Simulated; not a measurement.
# As_S-Pd_Ga in Ga2S3 (Cc), charge +1, part 3 of 3

One charge state (+1) of a complex in Ga2S3 (Cc), run in a cell of 40 host atoms with 1 S and 1 Ga taken out and 1 As and 1 Pd put in.

Plane-wave PAW DFT, LDA; relaxation and single points of a defect supercell at fixed charge in a uniform background.

So far. Step 3 (Single point): Under LDA at the first k-point of a 2×2×2 shifted mesh, the highest filled state is spin up, spread over 13 of 40 atoms, and the lowest empty one, 0.14 eV above it, is spin down, spread over 11 of 40 atoms.

**4. A variation**

Level of this step: plane-wave PAW DFT, LDA; relaxation of a defect supercell at fixed charge, one choice changed.

The first relaxation is repeated from another random start, with a change in its input.

File qp1_M1.try1/input.yaml:

```yaml
crystal:
  lattice:
    - [-3.55672039, 6.29346998, 5.95333938]
    - [7.37331524, 0.0, 5.91756461]
    - [10.93003563, 6.29346998, -0.03577476]
  atoms:
    - { symbol: Ga, position: [0.32585055, 0.05484746, 0.24248545] }
    - { symbol: Ga, position: [0.32585055, 0.05484746, 0.74248545] }
[... 4 atom lines left out ...]
    - { symbol: Ga, position: [0.50751455, 0.37318346, 0.42414945] }
[... 2 atom lines left out ...]
    - { symbol: Ga, position: [0.00622654, 0.36634124, 0.5899549] }
[... 5 atom lines left out ...]
    - { symbol: Ga, position: [0.6600451, 0.21252269, 0.74377346] }
[... 3 atom lines left out ...]
    - { symbol: S, position: [0.86668564, 0.62744269, 0.5318608] }
[... 2 atom lines left out ...]
    - { symbol: S, position: [0.7181392, 0.27598912, 0.38331436] }
    - { symbol: S, position: [0.7181392, 0.27598912, 0.88331436] }
[... 3 atom lines left out ...]
    - { symbol: S, position: [0.54362579, 0.94373242, 0.87583688] }
[... 1 atom line left out ...]
    - { symbol: S, position: [0.37416312, 0.61319509, 0.70637421] }
[... 1 atom line left out ...]
    - { symbol: S, position: [0.87416312, 0.11319509, 0.70637421] }
[... 3 atom lines left out ...]
    - { symbol: S, position: [0.546614, 0.46963067, 0.53686751] }
[... 1 atom line left out ...]
    - { symbol: S, position: [0.21313249, 0.30311219, 0.703386] }
[... 1 atom line left out ...]
    - { symbol: S, position: [0.71313249, 0.80311219, 0.703386] }
  supercell: [1, 1, 1]
  defects:
    - { substitution: { at: 35, symbol: As } }
    - { substitution: { at: 15, symbol: Pd } }
total_charge: 1
basis:
  ecutwfc: 420
  xc_grid: 2
hamiltonian:
  xc: lda
kpoints:
  mp_grid: { grid: [1, 1, 1] }
magnetization:
  spin_polarized: true
  initial_magnetization: 1
  spin_locking: { lock_magnetization: hard }
scf:
  occupations: { method: fixed }
  max_iter: 60
output:
  forces: true
  charged_corrections:
    epsilon: [[6.45, 0.0, -0.06], [0.0, 6.55, 0.0], [-0.06, 0.0, 6.7]]
    static_epsilon: [[9.5, 0.0, -1.74], [0.0, 9.36, 0.0], [-1.74, 0.0, 12.67]]
    defect_position: [0.605688, 0.336984, 0.640675]
relax:
  f_tol: 0.02
  max_steps: 40
  random_displacement: { amplitude: 0.3, seed: 5318 }
```

The run is started by

```
$ dft run input.yaml --threads 4 --pin off --max-ram 6594MiB --backend cpu --events-out ev --progress --plain --runs-dir out
```

Numbers of over 12 decimals in the logs are rounded to 6 here.

Log:

```text
[...]
Crystal: 40 atoms, lattice volume = 817.433 Å³
Basis set: ecut = 420 eV, 15993 PW (Γ), exchange–correlation on 128×128×180 points (8 copies of the dense FFT grid, shifted against one another)
Bands: 223, of which v1, the nominal top of the filled ones, is band 183 counted from 1 (182 counted from 0)
Symmetry: 1 space group operations
k-points: 1
[...]
Starting moments: Σ|m| = 1 μB on 40 of 40 sites
[...]
SCF iter   1: F=—  HF=-87273.368644 eV  |F-HF|=—  |Δ(HF+E_count)|=         —  Δρ=7.35e-2 (↑7.35e-2 ↓7.35e-2)  dr2=4.96e2  dr2_m=4.07e-2  M=1.000 μB ∫|m|=1.043 μB  β_m=0.30  ethr=3.10e-3  ⟨swp⟩=4.0  Hψ=1534  notcnv=0  defer=72
[...]
SCF iter  13: F=-87239.517454 eV  HF=-87239.517455 eV  |F-HF|=8.06e-7  |Δ(HF+E_count)|=   1.65e-7  Δρ=4.01e-6 (↑3.94e-6 ↓4.01e-6)  dr2=8.05e-7  dr2_m=3.07e-8  M=1.000 μB ∫|m|=1.082 μB  ethr=1.14e-9  ⟨swp⟩=3.0  Hψ=1176  notcnv=0
SCF 1 converged in 13 iterations: F = -87239.517454 eV  dr2 = 8.05e-7
[...]
relax step   1: F+E_penalty+E_count = -87239.51745405 eV  Δ(F+E_penalty+E_count) = +0.000e0 eV  max|allowed force component| = 9.706e0 eV/Å  Δτ_max = 0.0000 Å  (13 SCF iters, dr2 threshold 1.00e-5 eV, accepted)
[...]
relax step   2: F+E_penalty+E_count = -87249.32200872 eV  Δ(F+E_penalty+E_count) = -9.805e0 eV  max|allowed force component| = 1.733e0 eV/Å  Δτ_max = 0.1941 Å  (7 SCF iters, dr2 threshold 1.00e-4 eV, accepted)
[...]
relax step   5: F+E_penalty+E_count = -87252.76229700 eV  Δ(F+E_penalty+E_count) = -1.729e-1 eV  max|allowed force component| = 3.997e-1 eV/Å  Δτ_max = 0.1947 Å  (7 SCF iters, dr2 threshold 2.07e-5 eV, accepted)
[...]
relax step  10: F+E_penalty+E_count = -87252.97903337 eV  Δ(F+E_penalty+E_count) = -8.480e-3 eV  max|allowed force component| = 5.228e-2 eV/Å  Δτ_max = 0.0853 Å  (7 SCF iters, dr2 threshold 3.62e-6 eV, accepted)
[...]
relax step  13: F+E_penalty+E_count = -87252.98226706 eV  Δ(F+E_penalty+E_count) = -1.264e-3 eV  max|allowed force component| = 8.239e-3 eV/Å  Δτ_max = 0.0089 Å  (7 SCF iters, accepted)
NSCF: frozen V_eff on 1 k-points
[...]
SCF converged after 7 iterations
[...]
Magnetization: 1.0000 μB (183.0000 up, 182.0000 down)
Absolute magnetization: 1.0748 μB (∫|ρ↑−ρ↓|, with the PAW one-centre terms)
[...]
Per-site moments (μB) at R_I (Å): [(-1.9996605561076452e-5, 0.903890), (0.00094389, 0.927083), (0.000243445, 0.903313), [... 37 left out ...]
Free energy (F): -87252.982267 eV
[...]
Internal energy: -87252.982267 eV  (E = F + TS)
E sigma→0 (E₀):  -87252.982267 eV
Fermi energy:    6.427393 (↑ 6.427393, ↓ 6.247018) eV
[...]
--- Forces (eV/Å), atoms counted from 1 ---
  atom   1  Ga    -0.00098994     0.00050815     0.00149851
  atom   2  Ga     0.00488251    -0.00318991    -0.00293230
  atom   3  Ga     0.00223664     0.00335830    -0.00458181
  atom   4  Ga    -0.00044978    -0.00344718     0.00493304
  atom   5  Ga    -0.00222892     0.00159983    -0.00265267
  atom   6  Ga     0.00134445     0.00098376    -0.00730846
  atom   7  Ga     0.00039391     0.00044082    -0.00463243
  atom   8  Ga    -0.00177503     0.00092443     0.00025623
[...]
atom  37  S      0.00158284     0.00096844    -0.00010519
  atom  38  S     -0.00299406    -0.00358725    -0.00184221
  atom  39  S     -0.00525400    -0.00218253     0.00334501
  atom  40  S      0.00210532     0.00212567    -0.00222398
  max |Σ_I F_I| component: 1.20e-4 eV/Å
[...]
--- Band table (eV) ---
[...]
--- Relaxed structure (13 steps of the walk, 11 accepted, 0 SCFs on fresh bases) ---
  F+E_penalty+E_count = -87252.98226706 eV   max|allowed force component| = 8.239e-3 eV/Å
  atoms:
    - { symbol: Ga, position: [0.339873, 0.043364, 0.243656] }
    - { symbol: Ga, position: [0.340060, 0.017454, 0.745798] }
    - { symbol: Ga, position: [0.829174, 0.547687, 0.248126] }
    - { symbol: Ga, position: [0.829969, 0.559569, 0.744578] }
    - { symbol: Ga, position: [0.014790, 0.869760, 0.424681] }
    - { symbol: Ga, position: [0.007510, 0.877052, 0.923807] }
    - { symbol: Ga, position: [0.499320, 0.364212, 0.429916] }
    - { symbol: Ga, position: [0.515038, 0.367729, 0.931591] }
[...]
- { symbol: Ga, position: [0.512226, 0.861594, 0.588856] }
    - { symbol: Ga, position: [0.166871, 0.717082, 0.234073] }
    - { symbol: Ga, position: [0.155824, 0.712355, 0.746169] }
    - { symbol: Ga, position: [0.668167, 0.202137, 0.255562] }
    - { symbol: Pd, position: [0.660856, 0.197381, 0.752837] }
    - { symbol: S, position: [0.377851, 0.120755, 0.031803] }
    - { symbol: S, position: [0.362033, 0.118122, 0.524147] }
    - { symbol: S, position: [0.876464, 0.619911, 0.039060] }
    - { symbol: S, position: [0.882438, 0.618406, 0.538481] }
    - { symbol: S, position: [0.226619, 0.767596, 0.382279] }
    - { symbol: S, position: [0.215414, 0.765494, 0.890054] }
    - { symbol: S, position: [0.717875, 0.271279, 0.394413] }
    - { symbol: S, position: [0.717049, 0.294298, 0.868819] }
[...]
- { symbol: As, position: [0.468036, 0.432419, 0.589971] }
    - { symbol: S, position: [0.227301, 0.293454, 0.202020] }
    - { symbol: S, position: [0.254380, 0.286585, 0.701349] }
    - { symbol: S, position: [0.710753, 0.790654, 0.212223] }
    - { symbol: S, position: [0.716711, 0.812302, 0.699278] }
```

Wall time 75 s (4 threads of Arm Neoverse V2, shared host); peak memory 1.3 GiB.

The change under test: another random start. Keys that steer the run, such as step limits, occupations and the start, can differ too, as the input shows.

The steps of the relaxation:

```csv
step,energy less that of the first step (eV),largest force component (eV/Å)
1,0.0000,9.7065
2,-9.8046,1.7335
3,-12.6193,0.6084
4,-13.0720,0.4095
5,-13.2448,0.3997
6,-13.3470,0.3159
7,-13.4141,0.2816
8,-13.3438,0.5083
9,-13.4531,0.1302
10,-13.4616,0.0523
11,-13.4635,0.0306
12,-13.4628,0.0877
13,-13.4648,0.0082
```

Relaxation steps 8, 12 were tried and not accepted.

The atoms that moved most (Å, from the sites as typed, ahead of the random displacement, the mean shift of all atoms taken out):

```csv
atom,dx,dy,dz,length
As36,0.616,-0.208,-0.686,0.945
S38,-0.260,0.200,0.152,0.361
Ga2,-0.260,0.063,-0.133,0.298
S28,-0.208,-0.007,-0.045,0.213
S32,0.074,0.031,0.187,0.203
S18,-0.106,-0.125,-0.079,0.182
S24,0.011,-0.145,0.106,0.180
Ga10,-0.054,0.061,0.147,0.168
```

Final coordinates:

```xyz
40
Lattice="-3.5567 6.2935 5.9533 7.3733 0.0000 5.9176 10.9300 6.2935 -0.0358" Properties=species:S:1:pos:R:3 pbc="T T T"
Ga    1.7741    3.6724    2.2713
Ga    7.0708    6.8338    2.1011
Ga    3.8012    6.7800    8.1684
Ga    9.3122    9.9094    8.2257
Ga   11.0022    2.7658    5.2197
Ga   16.5373    5.8612    5.2017
Ga    5.6085    5.8481    5.1125
Ga   11.0619    9.1043    5.2089
Ga    3.6345    0.6873    2.2217
Ga    9.0432    3.8604    2.3274
Ga    5.4140    3.7435    8.1728
Ga   10.9672    6.9296    8.1269
Ga    7.2522    2.5233    5.2284
Ga   12.8539    5.6767    5.1164
Ga    1.9072    5.8135    5.1648
Pd    7.3334    8.8970    5.0754
S    -0.1059    2.5781    2.9629
S     5.3123    5.5772    2.8356
S     1.8804    5.7618    8.8849
S     7.3067    8.9425    8.8936
S     9.0320    3.8321    5.8778
S    14.6064    6.9572    5.7805
S     3.7579    7.0002    5.8650
S     9.1158    9.9806    5.9793
S     7.1820    2.6802    2.9390
S    12.6969    5.8144    2.8628
S     9.0247    5.8953    8.7780
S    14.3596    8.9735    8.7407
S     5.3693    3.6681    5.8746
S    11.0379    6.8882    5.8305
S    -0.0304    6.8535    5.8830
S     5.4899   10.0249    6.0320
S     7.3989    0.5195    6.0812
S    12.8045    3.6955    6.0359
S     1.9112    3.8100    6.0729
As    7.9721    6.6585    5.3241
S     3.5634    2.7019    3.0825
S     8.8741    6.0148    3.1852
S     5.6214    5.8087    8.9025
S    11.0834    8.9115    9.0487
```

With the change (another random start) the relaxation ends 0.000 eV above the first, level with it.

From the caveats of place-levels on the LDA run of this state at a 2×2×2 shifted mesh, each cut to its opening words:

- charge +1 (1 μB): how wide its charge is, is not read beside other atoms or cores, and a band state would take no correction
- charge +1 (1 μB): its alignment with the host at atomic sites is doubtful: the mean over the far sites moves by +0.0553 eV from their farther parts to their nearer, more than [...]
- charge +1 (1 μB): the host's ions (past the first shell or, of a walk that freed a part, those that it held) aren't shown at rest: they stand up to 0.336 Å off their sites, 2.07 [...]
- charge +1 (1 μB): its sublattices stand up to 0.0858 Å off the host's, which by the two runs' forces adds about -0.01 eV to its energy against the host's, and moves the band [...]
- charge +1 (1 μB): its displacements don't fall off away from the defect: farther atoms stand 0.068 Å off the host's places
- charge +1 (1 μB): it set out from the moments of a save, which an earlier run chose

The relaxation ends 337 meV an atom lower than the displaced start, with a largest force component of 0.0082 eV/Å.

**5. Outcome**

- charge: +1
- total moment: 1.00 μB, locked in the input
- energy gained in the first finished relaxation of this state as set up: 2.18 eV, from the randomly displaced start
- largest displacement from the ideal sites: 0.95 Å
- atoms nearest to the centre: Pd 1.12, As 1.43, Ga 2.69, S 2.79, S 2.84, S 2.98 Å
- correction by place-levels, image charge and alignment (LDA): 0.43 eV
- highest filled state at the first k-point: spin up, spread over 13 of 40 atoms
- lowest empty state at the first k-point: 0.14 eV above it, spin down, spread over 11 of 40 atoms
- largest moment in an atom's sphere: 0.21 μB on Pd16

What this shows: At charge +1 the cell relaxes by 2.18 eV from its start (a figure that depends in part on that start) in its first finished relaxation; after the last one (LDA) atoms stand up to 0.95 Å from the ideal sites; at the first k-point the highest filled state is spread over 13 of 40 atoms and the lowest empty one lies 0.14 eV above it. place-levels (LDA) holds charge +1 at 1 μB, and puts (+1/0) at 0.04 eV above the valence top, with a gap of 1.82 eV. The energy fell by 2.175 eV from the randomly displaced start; against the sites as typed, As36 ends farthest off, by 0.95 Å, once the mean shift is taken out. With the change (another random start) the relaxation ends 0.000 eV above the first, level with it. Keep in mind: LDA makes the gap too small and tends to spread out bound carriers; spin–orbit coupling, which can matter with heavy atoms, is left out; force components of up to 0.28 eV/Å remain in a run at the final settings.

[Logs are printed without paths, hosts, clocks, repeated set-up lines and the standing remarks that a program may print on its own settings, such as how far it seeks lower states.]

[Hosts, paths, dates, database ids (printed as entryN), source tags and the programs' standing remarks are cut or masked in the printed files.]

[A defect's name tells the site on which it was built; relaxed atoms can leave that site.]

[For some hosts the program warned that the k-mesh of the response run may be too coarse for force constants and the static dielectric constant; such warnings are not shown here.]
